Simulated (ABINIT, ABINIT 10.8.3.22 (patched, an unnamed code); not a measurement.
# How the form of the self-energy moves the gap of LiBr (Fm-3m)

Aim: compare treatments of exchange, screening and correlation for the gap of LiBr (Fm-3m).

Program: ABINIT 10.8.3.22 (patched build). Level of theory: PBE and many-body steps on it, plane waves. Results are calculated unless marked as measured.

### Step 1. Set-up

It takes space group Fm-3m (No. 225, cubic). The conventional cell has a = 5.501 Å, b = 5.501 Å, c = 5.501 Å, α = 90.00°, β = 90.00°, γ = 90.00°. Nearest to Li lie 6 Br at 2.75 Å. Nearest to Br lie 6 Li at 2.75 Å. Farther neighbours and most contacts between anions are not listed.

As a file:

```cif
data_structure
_symmetry_space_group_name_H-M 'P 1'
_symmetry_Int_Tables_number 1
_cell_length_a 3.8900
_cell_length_b 3.8900
_cell_length_c 3.8900
_cell_angle_alpha 60.000
_cell_angle_beta 60.000
_cell_angle_gamma 60.000
_cell_volume 41.62
loop_
_atom_site_label
_atom_site_type_symbol
_atom_site_fract_x
_atom_site_fract_y
_atom_site_fract_z
_atom_site_occupancy
Li1 Li 0.00000 0.00000 0.00000 1
Br2 Br 0.50000 0.50000 0.50000 1
```

The cell and positions come from the Crystallography Open Database and are kept as given unless a step says otherwise.

### Step 2. Empty states on the mesh, 4×4×4 mesh, 141 bands

This step: ABINIT 10.8.3.22 (patched build); DFT, PBE, plane waves, norm-conserving pseudopotentials.

The sums over transitions need many empty states on a uniform mesh; this step solves for them.

File run.abi:

```
acell 3*1.0 Angstrom
rprim 
  0.000000000000 2.750650000000 2.750650000000
  2.750650000000 0.000000000000 2.750650000000
  2.750650000000 2.750650000000 0.000000000000
ntypat 2
znucl 3 35
natom 2
typat 1 2
xred 
  0.000000000000 0.000000000000 0.000000000000
  0.500000000000 0.500000000000 0.500000000000
pp_dirpath "pseudos"
pseudos "Li.upf, Br.upf"
ecut 33
ngkpt 4 4 4
nshiftk 1
shiftk 0 0 0
kptopt 1
chksymbreak 0
iscf -2
irdden 1
istwfk *1
nband 141
nbdbuf 12
tolwfr 1e-09
nstep 60
prtvol 0
indata_prefix "in"
outdata_prefix "out"
tmpdata_prefix "tmp"
```

Started as:

```sh
> abinit run.abi > log
```

Numbers of over 12 decimals in the logs are rounded to 6 here.

Output:

```text
.Version 10.8.3.22 of ABINIT. v10.8.2 released Aug 2026.

 Symmetries : space group Fm -3 m (#225); Bravais cF (face-center cubic)
[... echo of the input left out ...]
== DATASET  1 ==================================================================
-   mpi_nproc: 1, omp_nthreads: -1 (-1 if OMP is not activated)

--- !DatasetInfo
iteration_state: {dtset: 1, }
dimensions: {natom: 2, nkpt: 8, mband: 141, nsppol: 1, nspinor: 1, nspden: 1, mpw: 2637, }
cutoff_energies: {ecut:  33.0, pawecutdg:  -1.0, }
[...]
4.02795    4.15961    4.15961    4.15961    4.17309    4.17309    4.17309    4.17713
   4.17713    4.17713    4.18165    4.18165    4.18749    4.18749    4.19588    4.19588
   4.19588    4.32780    4.32780    4.40551    4.40551
 prteigrs : prtvol=0 or 1, do not print more k-points.

== END DATASET(S) ==============================================================
================================================================================

 -outvars: echo values of variables after computation  --------
            nband         141
             nkpt           8
          spgroup         225
 [... the other variables as echoed above ...]

 Calculation completed.
```

Run time: 2.2 min. Hardware: 1 MPI rank of Arm Neoverse V1, shared host; peak memory 0.1 GiB.

This step gave:

```yaml
gap: 4.938 eV
k_of_the_valence_top: 0, 0, 0
k_of_the_conduction_bottom: 0, 0, 0
least_direct_gap: 4.938 eV
k_points_computed: 8
lowest_point_of_the_top_converged_band_above_the_valence_top: 112.4290 eV
```

On this mesh the gap is 4.938 eV.

The density comes from a self-consistent run that is not shown.

### Step 3. Screening, 4×4×4 mesh, 55 bands, screening to 141.5 eV

The RPA dielectric matrix is built and inverted for each q.

This step: RPA screening on PBE, plane waves, norm-conserving pseudopotentials.

Edit run.abi of step 2 so:

```diff
@@ -20,10 +20,11 @@
 chksymbreak 0
-iscf -2
-irdden 1
 istwfk *1
-nband 141
-nbdbuf 12
-tolwfr 1e-09
-nstep 60
-prtvol 0
+occopt 1
+irdwfk 1
+optdriver 3
+nband 55
+ecuteps 5.2
+inclvkb 2
+awtr 1
+symchi 1
 indata_prefix "in"
```

Started as:

```sh
> abinit run.abi > log
```

Output:

```text
.Version 10.8.3.22 of ABINIT. v10.8.2 released Aug 2026.

 Symmetries : space group Fm -3 m (#225); Bravais cF (face-center cubic)
[... echo of the input left out ...]
== DATASET  1 ==================================================================
-   mpi_nproc: 1, omp_nthreads: -1 (-1 if OMP is not activated)

--- !DatasetInfo
iteration_state: {dtset: 1, }
dimensions: {natom: 2, nkpt: 8, mband: 55, nsppol: 1, nspinor: 1, nspden: 1, mpw: 2637, }
cutoff_energies: {ecut:  33.0, pawecutdg:  -1.0, }
electrons: {nelect:   1.00000000E+01, charge:   0.00000000E+00, occopt:   1.00000000E+00, tsmear:   1.00000000E-02, }

 SCREENING: Calculation of the susceptibility and dielectric matrices

 Based on a program developped by R.W. Godby, V. Olevano, G. Onida, and L. Reining.
 Incorporated in ABINIT by V. Olevano, G.-M. Rignanese, and M. Torrent.
.Using double precision arithmetic ; gwpc =  8

[... cell and pseudopotentials left out ...]
--------------------------------------------------------------------------------

 ==== K-mesh for the wavefunctions ====
 Number of points in the irreducible wedge :     8
[... list of points left out ...]
 Together with 48 symmetry operations and time-reversal symmetry
 yields    64 points in the full Brillouin Zone.

 ==== Q-mesh for the screening function ====
 Number of points in the irreducible wedge :     8
[... list of points left out ...]
 Together with 48 symmetry operations and time-reversal symmetry
 yields    64 points in the full Brillouin Zone.

 setmesh: FFT mesh size selected  =    27x   27x   27
          total number of points  =        19683

 vcoul_init : cutoff-mode = AUXILIARY_FUNCTION
 q-points for optical limit:   1
     1)      0.000010    0.000020    0.000030

- screening: taking advantage of time-reversal symmetry
- Maximum band index for partially occupied states nbvw = 5
- Remaining bands to be divided among processors   nbcw = 50
- Number of bands treated by each node ~50

 Number of electrons calculated from density =   10.0000; Expected =   10.0000
 average of density, n =  0.035601
 r_s =    1.8857
 omega_plasma =   18.2008 [eV]

 calculating chi0 at frequencies [eV] :
  1    0.000000E+00    0.000000E+00
  2    0.000000E+00    1.820075E+01

--------------------------------------------------------------------------------
  q-point number  1        q = ( 0.000000, 0.000000, 0.000000) [r.l.u.]
--------------------------------------------------------------------------------
[... chi0 elements left out ...]
 For q-point:  0.000010 0.000020 0.000030
  dielectric constant =   3.3201
  dielectric constant without local fields =   3.9314

  Average fulfillment of the sum rule on Im[epsilon] for q-point    1 :     74.72  [%]
[... wings left out ...]
  q-point number  2        q = ( 0.250000, 0.000000, 0.000000) [r.l.u.]
--------------------------------------------------------------------------------
[... chi0 elements left out ...]
  Average fulfillment of the sum rule on Im[epsilon] for q-point    2 :     87.58  [%]

 [... 6 further q-points ...]
```

Run time: 23 s. Hardware: 1 MPI rank; peak memory 0.22 GiB.

This step gave:

- ε∞ with local fields, on this mesh, along the program's q direction: 3.320
- the same without local fields: 3.931
- plasma frequency: 18.20 eV
- plane waves in the screening matrix: 169

Local fields lower ε∞ by 16 %. On a Γ-centred mesh this coarse the value itself is usually too large, while a short band sum pulls it down.

### Step 4. G0W0, Godby-Needs plasmon pole

The self-energy is evaluated for the states that the input lists, and the levels follow from it, in one-shot runs by the linearised quasiparticle equation.

This step: G0W0 on PBE, plane waves, norm-conserving pseudopotentials.

Edit run.abi of step 3 so:

```diff
@@ -23,8 +23,15 @@
 irdwfk 1
-optdriver 3
+optdriver 4
 nband 55
+gwcalctyp 0
+ecutsigx 33
+symsigma 1
+nkptgw 1
+kptgw 
+  0.0000000000 0.0000000000 0.0000000000
+bdgw 
+  3 9
 ecuteps 5.2
-inclvkb 2
-awtr 1
-symchi 1
+irdscr 1
+ppmodel 1
 indata_prefix "in"
```

Started as:

```sh
> abinit run.abi > log
```

Output:

```text
.Version 10.8.3.22 of ABINIT. v10.8.2 released Aug 2026.

 Symmetries : space group Fm -3 m (#225); Bravais cF (face-center cubic)
[... echo of the input left out ...]
== DATASET  1 ==================================================================
-   mpi_nproc: 1, omp_nthreads: -1 (-1 if OMP is not activated)

--- !DatasetInfo
iteration_state: {dtset: 1, }
dimensions: {natom: 2, nkpt: 8, mband: 55, nsppol: 1, nspinor: 1, nspden: 1, mpw: 2637, }
cutoff_energies: {ecut:  33.0, pawecutdg:  -1.0, }
electrons: {nelect:   1.00000000E+01, charge:   0.00000000E+00, occopt:   1.00000000E+00, tsmear:   1.00000000E-02, }

 SIGMA: Calculation of the GW corrections

 Based on a program developped by R.W. Godby, V. Olevano, G. Onida, and L. Reining.
 Incorporated in ABINIT by V. Olevano, G.-M. Rignanese, and M. Torrent.
.Using double precision arithmetic ; gwpc =  8

[... cell and pseudopotentials left out ...]
--------------------------------------------------------------------------------

 ==== K-mesh for the wavefunctions ====
 Number of points in the irreducible wedge :     8
[... list of points left out ...]
 Together with 48 symmetry operations and time-reversal symmetry
 yields    64 points in the full Brillouin Zone.

 ==== Q-mesh for screening function ====
 Number of points in the irreducible wedge :     8
[... list of points left out ...]
 Together with 48 symmetry operations and time-reversal symmetry
 yields    64 points in the full Brillouin Zone.

 vcoul_init : cutoff-mode = AUXILIARY_FUNCTION
 q-points for optical limit:   1
     1)      0.000010    0.000020    0.000030
 setmesh: FFT mesh size selected  =    40x   40x   40
          total number of points  =        64000

 Number of electrons calculated from density =   10.0000; Expected =   10.0000
 average of density, n =  0.035601
 r_s =    1.8857
 omega_plasma =   18.2008 [eV]

 === KS Band Gaps ===
  >>>> For spin  1
   Minimum direct gap =   4.9381 [eV], located at k-point      :   0.0000  0.0000  0.0000
   Fundamental gap    =   4.9381 [eV], Top of valence bands at :   0.0000  0.0000  0.0000
                                       Bottom of conduction at :   0.0000  0.0000  0.0000
 SIGMA fundamental parameters:
 PLASMON POLE MODEL  1
 number of plane-waves for SigmaX                 2637
 number of plane-waves for SigmaC and W            169
 number of plane-waves for wavefunctions          2637
 number of bands                                    55
 number of independent spin polarizations            1
 number of spinorial components                      1
 number of k-points in IBZ                           8
 number of q-points in IBZ                           8
 number of symmetry operations                      48
 number of k-points in BZ                           64
 number of q-points in BZ                           64
 number of frequencies for dSigma/dE                 9
 frequency step for dSigma/dE [eV]                0.25
 number of omega for Sigma on real axis              0
 max omega for Sigma on real axis  [eV]           0.00
 zcut for avoiding poles [eV]                     0.10

 EPSILON^-1 parameters (SCR file):
 dimension of the eps^-1 matrix on file            169
 dimension of the eps^-1 matrix used               169
 number of plane-waves for wavefunctions          2637
 number of bands                                    55
 number of q-points in IBZ                           8
 number of frequencies                               2
 number of real frequencies                          1
 number of imag frequencies                          1

 matrix elements of self-energy operator (all in [eV])

 Perturbative Calculation

--- !SelfEnergy_ee
iteration_state: {dtset: 1, }
kpoint     : [   0.000,    0.000,    0.000, ]
spin       : 1
KS_gap     :    4.938
QP_gap     :    6.946
Delta_QP_KS:    2.008
data: !SigmaeeData |
     Band     E0 <VxcDFT>   SigX SigC(E0)      Z dSigC/dE  Sig(E)    E-E0       E
        3   0.621 -13.199 -16.749   2.044   0.808  -0.237 -14.416  -1.217  -0.596
        4   0.621 -13.199 -16.749   2.044   0.808  -0.237 -14.416  -1.217  -0.596
        5   0.621 -13.199 -16.749   2.044   0.808  -0.237 -14.416  -1.217  -0.596
        6   5.559  -8.498  -4.276  -3.281   0.841  -0.189  -7.707   0.791   6.350
        7  11.140  -8.410  -3.721  -3.527   0.835  -0.198  -7.440   0.971  12.111
        8  11.140  -8.410  -3.721  -3.527   0.835  -0.198  -7.440   0.971  12.111
        9  11.140  -8.410  -3.721  -3.527   0.835  -0.198  -7.440   0.971  12.111

== END DATASET(S) ==============================================================
================================================================================

 -outvars: echo values of variables after computation  --------
           etotal      0.0000000000E+00
            nband          55
             nkpt           8
          spgroup         225
 [... the other variables as echoed above ...]

 Calculation completed.
```

Wall time 7.4 s (1 MPI rank); peak memory 0.23 GiB.

This step gave:

| Property | Result |
| --- | --- |
| G0W0 gap on the points computed | 6.946 eV |
| starting gap on the mesh | 4.938 eV |
| k of the valence top | 0, 0, 0 |
| k of the conduction bottom | 0, 0, 0 |
| Z at the valence top | 0.808 |
| Z at the conduction bottom | 0.841 |
| least direct G0W0 gap on the computed points | 6.946 eV |

The gap on the mesh goes from 4.94 eV to 6.95 eV, a correction of +2.01 eV.

### Step 5. G0W0, Hybertsen-Louie plasmon pole

Edit run.abi of step 4 so:

```diff
@@ -35,3 +35,3 @@
 irdscr 1
-ppmodel 1
+ppmodel 2
 indata_prefix "in"
```

Started as:

```sh
> abinit run.abi > log
```

Output:

```text
.Version 10.8.3.22 of ABINIT. v10.8.2 released Aug 2026.

 Symmetries : space group Fm -3 m (#225); Bravais cF (face-center cubic)
[... echo of the input left out ...]
== DATASET  1 ==================================================================
-   mpi_nproc: 1, omp_nthreads: -1 (-1 if OMP is not activated)

--- !DatasetInfo
iteration_state: {dtset: 1, }
dimensions: {natom: 2, nkpt: 8, mband: 55, nsppol: 1, nspinor: 1, nspden: 1, mpw: 2637, }
cutoff_energies: {ecut:  33.0, pawecutdg:  -1.0, }
electrons: {nelect:   1.00000000E+01, charge:   0.00000000E+00, occopt:   1.00000000E+00, tsmear:   1.00000000E-02, }

 SIGMA: Calculation of the GW corrections

 Based on a program developped by R.W. Godby, V. Olevano, G. Onida, and L. Reining.
 Incorporated in ABINIT by V. Olevano, G.-M. Rignanese, and M. Torrent.
.Using double precision arithmetic ; gwpc =  8

[... cell and pseudopotentials left out ...]
--------------------------------------------------------------------------------

 ==== K-mesh for the wavefunctions ====
 Number of points in the irreducible wedge :     8
[... list of points left out ...]
 Together with 48 symmetry operations and time-reversal symmetry
 yields    64 points in the full Brillouin Zone.

 ==== Q-mesh for screening function ====
 Number of points in the irreducible wedge :     8
[... list of points left out ...]
 Together with 48 symmetry operations and time-reversal symmetry
 yields    64 points in the full Brillouin Zone.

 vcoul_init : cutoff-mode = AUXILIARY_FUNCTION
 q-points for optical limit:   1
     1)      0.000010    0.000020    0.000030
 setmesh: FFT mesh size selected  =    40x   40x   40
          total number of points  =        64000

 Number of electrons calculated from density =   10.0000; Expected =   10.0000
[...]
number of q-points in BZ                           64
 number of frequencies for dSigma/dE                 9
 frequency step for dSigma/dE [eV]                0.25
 number of omega for Sigma on real axis              0
 max omega for Sigma on real axis  [eV]           0.00
 zcut for avoiding poles [eV]                     0.10

 EPSILON^-1 parameters (SCR file):
 dimension of the eps^-1 matrix on file            169
 dimension of the eps^-1 matrix used               169
 number of plane-waves for wavefunctions          2637
 number of bands                                    55
 number of q-points in IBZ                           8
 number of frequencies                               2
 number of real frequencies                          1
 number of imag frequencies                          1

 matrix elements of self-energy operator (all in [eV])

 Perturbative Calculation

--- !SelfEnergy_ee
iteration_state: {dtset: 1, }
kpoint     : [   0.000,    0.000,    0.000, ]
spin       : 1
KS_gap     :    4.938
QP_gap     :    7.036
Delta_QP_KS:    2.098
data: !SigmaeeData |
     Band     E0 <VxcDFT>   SigX SigC(E0)      Z dSigC/dE  Sig(E)    E-E0       E
        3   0.621 -13.199 -16.749   1.832   0.837  -0.194 -14.638  -1.439  -0.818
        4   0.621 -13.199 -16.749   1.832   0.837  -0.194 -14.638  -1.439  -0.818
        5   0.621 -13.199 -16.749   1.832   0.837  -0.194 -14.638  -1.439  -0.818
        6   5.559  -8.498  -4.276  -3.461   0.866  -0.155  -7.839   0.659   6.219
        7  11.140  -8.410  -3.721  -3.677   0.863  -0.159  -7.537   0.874  12.014
        8  11.140  -8.410  -3.721  -3.677   0.863  -0.159  -7.537   0.874  12.014
        9  11.140  -8.410  -3.721  -3.677   0.863  -0.159  -7.537   0.874  12.014

== END DATASET(S) ==============================================================
================================================================================

 -outvars: echo values of variables after computation  --------
           etotal      0.0000000000E+00
            nband          55
             nkpt           8
          spgroup         225
 [... the other variables as echoed above ...]

 Calculation completed.
```

It took 7.2 s on 1 MPI rank; peak memory 0.24 GiB.

This step gave:

```yaml
g0w0_gap_on_the_points_computed: 7.037 eV
starting_gap_on_the_mesh: 4.938 eV
k_of_the_valence_top: 0, 0, 0
k_of_the_conduction_bottom: 0, 0, 0
z_at_the_valence_top: 0.837
z_at_the_conduction_bottom: 0.866
least_direct_g0w0_gap_on_the_computed_points: 7.037 eV
```

Against G0W0 in ABINIT (4×4×4 mesh, 55 bands, screening to 141.5 eV, Godby-Needs plasmon pole), the gap moves by +0.091 eV.

### Step 6. G0W0, von der Linden-Horsch plasmon pole

Edit run.abi of step 5 so:

```diff
@@ -35,3 +35,3 @@
 irdscr 1
-ppmodel 2
+ppmodel 3
 indata_prefix "in"
```

Started as:

```sh
> abinit run.abi > log
```

Output:

```text
.Version 10.8.3.22 of ABINIT. v10.8.2 released Aug 2026.

 Symmetries : space group Fm -3 m (#225); Bravais cF (face-center cubic)
[... echo of the input left out ...]
== DATASET  1 ==================================================================
-   mpi_nproc: 1, omp_nthreads: -1 (-1 if OMP is not activated)

--- !DatasetInfo
iteration_state: {dtset: 1, }
dimensions: {natom: 2, nkpt: 8, mband: 55, nsppol: 1, nspinor: 1, nspden: 1, mpw: 2637, }
cutoff_energies: {ecut:  33.0, pawecutdg:  -1.0, }
[...]
7  11.140  -8.410  -3.721  -3.753   0.875  -0.142  -7.590   0.820  11.960
        8  11.140  -8.410  -3.721  -3.753   0.875  -0.142  -7.590   0.820  11.960
        9  11.140  -8.410  -3.721  -3.753   0.875  -0.142  -7.590   0.820  11.960

== END DATASET(S) ==============================================================
================================================================================

 -outvars: echo values of variables after computation  --------
           etotal      0.0000000000E+00
            nband          55
             nkpt           8
          spgroup         225
 [... the other variables as echoed above ...]

 Calculation completed.
```

The job ended after 4.3 s (1 MPI rank; peak memory 0.23 GiB).

This step gave:

* G0W0 gap on the points computed: 7.015 eV
* starting gap on the mesh: 4.938 eV
* k of the valence top: 0, 0, 0
* k of the conduction bottom: 0, 0, 0
* least direct G0W0 gap on the computed points: 7.015 eV

Against G0W0 in ABINIT (4×4×4 mesh, 55 bands, screening to 141.5 eV, Godby-Needs plasmon pole), the gap moves by +0.069 eV.

### Step 7. One-shot COHSEX

This step: one-shot COHSEX on PBE, plane waves, norm-conserving pseudopotentials.

Edit run.abi of step 6 so:

```diff
@@ -25,3 +25,3 @@
 nband 55
-gwcalctyp 0
+gwcalctyp 7
 ecutsigx 33
@@ -35,3 +35,2 @@
 irdscr 1
-ppmodel 3
 indata_prefix "in"
```

Started as:

```sh
> abinit run.abi > log
```

Output:

```text
.Version 10.8.3.22 of ABINIT. v10.8.2 released Aug 2026.

 Symmetries : space group Fm -3 m (#225); Bravais cF (face-center cubic)
[... echo of the input left out ...]
== DATASET  1 ==================================================================
-   mpi_nproc: 1, omp_nthreads: -1 (-1 if OMP is not activated)

--- !DatasetInfo
iteration_state: {dtset: 1, }
dimensions: {natom: 2, nkpt: 8, mband: 55, nsppol: 1, nspinor: 1, nspden: 1, mpw: 2637, }
cutoff_energies: {ecut:  33.0, pawecutdg:  -1.0, }
[...]
7  11.140  -8.410  -3.721  -4.801   1.000   0.000  -8.522  -0.112  11.028
        8  11.140  -8.410  -3.721  -4.801   1.000   0.000  -8.522  -0.112  11.028
        9  11.140  -8.410  -3.721  -4.801   1.000   0.000  -8.522  -0.112  11.028

== END DATASET(S) ==============================================================
================================================================================

 -outvars: echo values of variables after computation  --------
           etotal      0.0000000000E+00
            nband          55
             nkpt           8
          spgroup         225
 [... the other variables as echoed above ...]

 Calculation completed.
```

It took 2.4 s on 1 MPI rank; peak memory 0.17 GiB.

This step gave:

```yaml
quasiparticle_gap_on_the_points_computed: 8.207 eV
starting_gap_on_the_mesh: 4.938 eV
k_of_the_valence_top: 0, 0, 0
k_of_the_conduction_bottom: 0, 0, 0
least_direct_quasiparticle_gap_on_the_computed_points: 8.207 eV
```

Against G0W0 in ABINIT (4×4×4 mesh, 55 bands, screening to 141.5 eV, Godby-Needs plasmon pole), the gap moves by +1.261 eV.

[end of part 1 of 2]

[Paths, hosts, dates, memory and timing lines, banners, echoed tables and standing remarks are left out of the program output.]

[Logs are printed without paths, hosts, clocks, repeated set-up lines and the standing remarks that a program may print on its own settings, such as how far it seeks lower states.]

[Runs of the session that timed out or met a known fault of the program may be left out.]

[Hosts, paths, dates, database ids (printed as entryN), source tags and the programs' standing remarks are cut or masked in the printed files.]

[G0W0 gaps are taken among the corrected bands and points alone; a level outside them can change the order at an edge.]

[Where the unnamed code stands beside ABINIT at settings called matched, ABINIT's density can come from a denser mesh and the files from another edition; pairs whose starting gaps differed by over 0.03 eV were left out, so agreement reads better than it is.]
